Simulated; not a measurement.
**Cr (Chromium): parallel and opposed starts**

A self-consistent run ends on one state, which hangs on the start. Several orders of Cr (Chromium) are therefore started and their energies compared.

Calculated with an electronic-structure code; PBEsol; plane-wave spin-polarised DFT, collinear, default PAW files, self-consistent single point.

This is a report of a sequence of runs, with most program output left out.

### Step 1. The starting structure

The structure is cubic, space group Im-3m (No. 229). Conventional cell: a = 2.884 Å, b = 2.884 Å, c = 2.884 Å, α = 90.00°, β = 90.00°, γ = 90.00°. Nearest to Cr lie 8 Cr at 2.50 Å.

### Step 2. Start 1: ferro +

The density is converged from the given moments; the state reached depends on that start.

All moments start parallel, the simplest order.

input.yaml

```yaml
crystal:
  lattice:
    - [-1.44195, 1.44195, 1.44195]
    - [1.44195, -1.44195, 1.44195]
    - [1.44195, 1.44195, -1.44195]
  atoms:
    - { symbol: Cr, position: [0.0, 0.0, 0.0], spin: 2.5 }
magnetization:
  spin_polarized: true
kpoints:
  mp_grid: { grid: [16, 16, 16] }
hamiltonian:
  xc: pbesol
scf:
  occupations: { method: fermi_dirac, width: 0.05 }
checkpoint:
  write: ground.run
  compress: false
  write_wavefunctions: false
  write_every: 100000
```

The run is started by

```console
dft run input.yaml --threads 4 --pin off --max-ram 8192MiB --backend cpu --events-out ev --progress --plain --runs-dir out
```

The job ended after 2 s (4 threads of Arm Neoverse V1, shared host; peak memory 0.29 GiB).

The site moment vanishes on all atoms.

The run ends non-magnetic by the rule used here (no moment over 0.15 μB; the largest is 0.000).

### Step 3. Start 2: antiferro q=(1/2,1/2,1/2) +−

Wavevectors q are in fractions of the reciprocal vectors of the first cell as typed.

Opposed moments come next; the k mesh has the same density, so that energies compare.

The cell is doubled to 2 atoms to hold this order.

input.yaml, the sections that differ from step 2:

```yaml
crystal:
  lattice:
    - [-2.8839, 2.8839, 2.8839]
    - [0.0, 0.0, 2.8839]
    - [0.0, 2.8839, 0.0]
  atoms:
    - { symbol: Cr, position: [0.0, 0.0, 0.0], spin: 2.5 }
    - { symbol: Cr, position: [0.5, 0.0, 0.0], spin: -2.5 }
kpoints:
  mp_grid: { grid: [8, 16, 16] }
# magnetization, hamiltonian, scf, checkpoint: as in step 2
```

The job ended after 2.1 s (4 threads; peak memory 0.37 GiB; 6.9 s of CPU time).

Site moment by atom:

| atom | site moment (μB) |
| --- | --- |
| Cr1 | 0.978 |
| Cr2 | -0.978 |

The run ends antiferromagnetic, with moments up to 0.978 μB, 10.7 meV an atom below the first run in free energy.

### Step 4. Start 3: antiferro q=(0,0,1/2) +−

The cell is doubled to 2 atoms to hold this order.

This run holds the same structure in another cell (a 4.995 → 2.498 Å, b 2.884 → 2.498 Å, c 2.884 → 4.995 Å, α 90.0 → 109.5°, β 54.7 → 109.5°, γ 54.7 → 109.5°).

input.yaml, the sections that differ from step 3:

```yaml
crystal:
  lattice:
    - [-1.44195, 1.44195, 1.44195]
    - [1.44195, -1.44195, 1.44195]
    - [2.8839, 2.8839, -2.8839]
  atoms:
    - { symbol: Cr, position: [0.0, 0.0, 0.0], spin: 2.5 }
    - { symbol: Cr, position: [0.0, 0.0, 0.5], spin: -2.5 }
kpoints:
  mp_grid: { grid: [16, 16, 8] }
# magnetization, hamiltonian, scf, checkpoint: as in step 3
```

Wall time 8.6 s (4 threads); peak memory 0.63 GiB; 32 s of CPU time.

The site moment vanishes on all atoms.

The run ends non-magnetic by the rule used here (no moment over 0.15 μB; the largest is 0.000).

### Step 5. Energies of the orders

Lowest of the starts tried; no proof of the ground state; «order kept» is no where a typed moment turned over or fell under 0.15 μB. Ranking, by row:

| typed order | final state | order kept | energy over the lowest (meV an atom) | energy (meV a magnetic atom) | largest moment (μB) | net moment (μB a cell) | atoms |
| --- | --- | --- | --- | --- | --- | --- | --- |
| antiferro q=(1/2,1/2,1/2) +- | antiferromagnetic | yes | 0 | 0 | 0.978 | 0 | 2 |
| antiferro q=(0,0,1/2) +- | non-magnetic | no | 10.72 | 10.72 | 0 | 0 | 2 |
| ferro + | non-magnetic | no | 10.72 | 10.72 | 0 | 0 | 1 |

### Step 6. Summary of results

| Item | Value |
| --- | --- |
| lowest state found | antiferromagnetic (typed antiferro q=(1/2,1/2,1/2) +−) |
| largest site moment in that state | 0.978 μB |
| net moment a cell in that state | 0 μB |
| next state | non-magnetic, 10.7 meV a magnetic atom higher |

What this shows: Of the runs that finished, the antiferromagnetic state from the start «antiferro q=(1/2,1/2,1/2) +−» lies lowest, with moments up to 0.978 μB, 11 meV a magnetic atom below the next, a non-magnetic state. That difference is the free energy gained by forming the moments at this smearing; at zero width it is larger. 2 of 3 starts lost or turned typed moments, so their energies belong to the state reached, not the one typed.

**Limits.** Only free energies at a smearing of 0.05 eV are compared; with states at the Fermi level the differences shift at zero width. Only the starts of this study were tried, which is no proof of the ground state: further patterns and wavevectors are not in the ranking. The cell is a database entry; whether it is the phase that this substance takes at low temperature was not checked, so the results belong to this structure alone.

[Logs and program files are shortened in this print: banners, set-up blocks, solver, clock and traceback lines can be left out without a mark of their own.]

[Logs are printed without paths, hosts, clocks, repeated set-up lines and the standing remarks that a program may print on its own settings, such as how far it seeks lower states.]

[Hosts, paths, dates, database ids (printed as entryN), source tags and the programs' standing remarks are cut or masked in the printed files.]

[Where a cell is said to come from a database of computed structures, the database is the Materials Project.]
